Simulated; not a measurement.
Entries from a set of simulations; values are calculated unless marked as measured.

### Effective band structure of CeAl2Pd2

The structure is tetragonal, space group P4/nmm (No. 129). Conventional cell: a = 4.397 Å, b = 4.397 Å, c = 9.871 Å, α = 90.00°, β = 90.00°, γ = 90.00°. Nearest to Ce lie 8 Pd at 3.27 to 3.35 Å and 9 Al at 3.34 to 3.62 Å. Nearest to Pd lie 4 Al at 2.50 Å and 4 Pd at 3.11 Å and 4 Ce at 3.27 Å. Nearest to Pd lie 5 Al at 2.48 to 2.54 Å and 4 Ce at 3.35 Å. Al has 4 Pd at 2.54 Å and 4 Al at 3.11 Å and 4 Ce at 3.34 Å nearest. Al has 5 Pd at 2.48 to 2.50 Å and 5 Ce at 3.34 to 3.62 Å nearest. Farther neighbours are not listed.

```xyz
10
Lattice="4.3974 0.0000 0.0000 0.0000 4.3974 0.0000 0.0000 0.0000 9.8710" Properties=species:S:1:pos:R:3 pbc="T T T"
Ce    0.0000    2.1987    2.5112
Ce    2.1987    0.0000    7.3598
Pd    2.1987    2.1987    4.9355
Pd    0.0000    0.0000    4.9355
Pd    0.0000    2.1987    8.6052
Pd    2.1987    0.0000    1.2658
Al    2.1987    2.1987    0.0000
Al    0.0000    0.0000    0.0000
Al    0.0000    2.1987    6.1299
Al    2.1987    0.0000    3.7411
```

- method: DFT, LDA+U, plane-wave PAW, default files, scalar-relativistic
- program: unnamed code
- settings: cutoff 420 eV, 8×8×4 k-mesh, Fermi-Dirac occupations, smearing width 0.05 eV, collinear spin, photon energies (21.2, 60, 1486.7, 5414.7, 9251.7) eV, gaussian fwhm 0.3 eV, lorentzian fwhm at zero 0.05 eV, lorentzian slope 0.05 eV per eV, sample temperature 20 K, light linear, emission gaussian fwhm 0.8 eV, DOS k mesh 12×12×6, DOS method tetrahedron, spectral half width 0.1 eV, supercell matrix ([0, 1, 1], [1, 0, 1], [1, 1, 0]), paw, starting moments 1 1 0 0 0 0 0 0 0 0 μB
- cost: 1 run, 2 min in all on 4 threads of Intel Xeon 6975P-C (Granite Rapids), shared host (the runs of this entry)
- notes: In doubt: a part-filled 4f shell, where there is one, can sit in one of many states, so energies may not be the lowest and differences between runs may mislead; derivatives with an open 4f shell can jump between states, which bears on forces and vibrations. The run is spin-polarised, with a total moment of 2.24 μB a cell (absolute 2.25). The program’s warnings: filled band counts differ across k points, given moment on shells and open shell order search. Band theory can’t give the multiplets or the screened and unscreened peaks that open f shells show in photoemission, so the f part is a rough guide. Spin–orbit coupling is left out, which matters for the heavy atoms here.
- least gap of the main run, on its meshes and path: under 0.05 eV or none
- weight of the stored levels near the edges (6 eV each way at most) held by levels of under half a state: 1 %, in 0.3 levels a point
- strongest listed peak within 13 eV of the zero, at 1486.7 eV: 3.1 eV binding, mostly Pd 4d
- strongest listed peak within 13 eV of the zero, at 21.2 eV: 3.1 eV binding, mostly Pd 4d
- Ce 4f centre of the filled part: -2.29 eV (1.1 states an atom)

In CeAl2Pd2, 53 % of the unfolded weight of the stored levels near the edges (6 eV each way at most) lies in levels of weight 0.8 or more, which follow one band of the small cell, and 1 % in levels under 0.5 (counting the strongest levels, 40 or so a point); close or degenerate levels can share a band's weight without a visible splitting, and the cell has no clear gap on its mesh. At 21.2 eV the valence spectrum has its highest listed peaks within 10.8 eV at 0.3 eV (Ce 5d) and 3.1 eV (Pd 4d).

## Effective band structure of SmPd3

The structure is cubic, space group Pm-3m (No. 221). The conventional cell has a = 4.101 Å, b = 4.101 Å, c = 4.101 Å, α = 90.00°, β = 90.00°, γ = 90.00°. Nearest to Sm lie 12 Pd at 2.90 Å. Nearest to Pd lie 8 Pd at 2.90 Å and 4 Sm at 2.90 Å. Farther neighbours are not listed.

* method: DFT, LDA+U, plane-wave PAW, default files, scalar-relativistic
* program: unnamed code
* settings: cutoff 420 eV, 8×8×8 k-mesh, Fermi-Dirac occupations, smearing width 0.05 eV, collinear spin, photon energies (21.2, 100, 250, 1486.7, 5414.7) eV, gaussian fwhm 0.6 eV, lorentzian fwhm at zero 0.05 eV, lorentzian slope 0.08 eV per eV, sample temperature 300 K, light unpolarised, analyser angle 90 deg from the beam (unpolarised) or the polarisation (linear), emission gaussian fwhm 0.5 eV, DOS k mesh 12×12×12, DOS method tetrahedron, spectral half width 0.1 eV, supercell matrix ([-1, 1, 1], [1, -1, 1], [1, 1, -1]), primitive lattice ([0.0, 2.0505, 2.0505], [2.0505, 0.0, 2.0505], [2.0505, 2.0505, 0.0]) Å, paw, starting moments 5 0 0 0 μB
* cost: 1 run, 2.7 min in all on 4 threads of Intel Xeon 6975P-C (Granite Rapids), shared host (the runs of this entry)
* notes: In doubt: a part-filled 4f shell, where there is one, can sit in one of many states, so energies may not be the lowest and differences between runs may mislead; derivatives with an open 4f shell can jump between states, which bears on forces and vibrations. The run is spin-polarised, with a total moment of 5.02 μB a cell (absolute 5.31). The program’s warnings: filled band counts differ across k points, given moment on shells and open shell order search. The Pd 4d share drops to 21 % at 100 eV: its radial node makes the dipole matrix element pass through a Cooper minimum near there. Band theory can’t give the multiplets or the screened and unscreened peaks that open f shells show in photoemission, so the f part is a rough guide. Spin–orbit coupling is left out, which matters for the heavy atoms here.
* least gap of the main run, on its meshes and path: under 0.05 eV or none
* weight of the stored levels near the edges (6 eV each way at most) held by levels of under half a state: 54 %, in 25.2 levels a point
* strongest listed peak within 13 eV of the zero, at 1486.7 eV: 2.0 eV binding, mostly Pd 4d
* strongest listed peak within 13 eV of the zero, at 21.2 eV: 2.0 eV binding, mostly Pd 4d
* Sm 4f centre of the filled part: -5.23 eV (5.2 states an atom)

In SmPd3, 12 % of the unfolded weight of the stored levels near the edges (6 eV each way at most) lies in levels of weight 0.8 or more, which follow one band of the small cell, and 54 % in levels under 0.5 (counting the strongest levels, 40 or so a point); close or degenerate levels can share a band's weight without a visible splitting, and the cell has no clear gap on its mesh. At 21.2 eV the valence spectrum has its highest listed peaks within 10.8 eV at 2.0 eV (Pd 4d) and 3.5 eV (Pd 4d).

[Logs are printed without paths, hosts, clocks, repeated set-up lines and the standing remarks that a program may print on its own settings, such as how far it seeks lower states.]

[Hosts, paths, dates, database ids (printed as entryN), source tags and the programs' standing remarks are cut or masked in the printed files.]

[Maps of the electrostatic potential energy from the program leave out the sawtooth potential of an applied field or a dipole correction, so their vacuum need not be flat; work functions include it.]
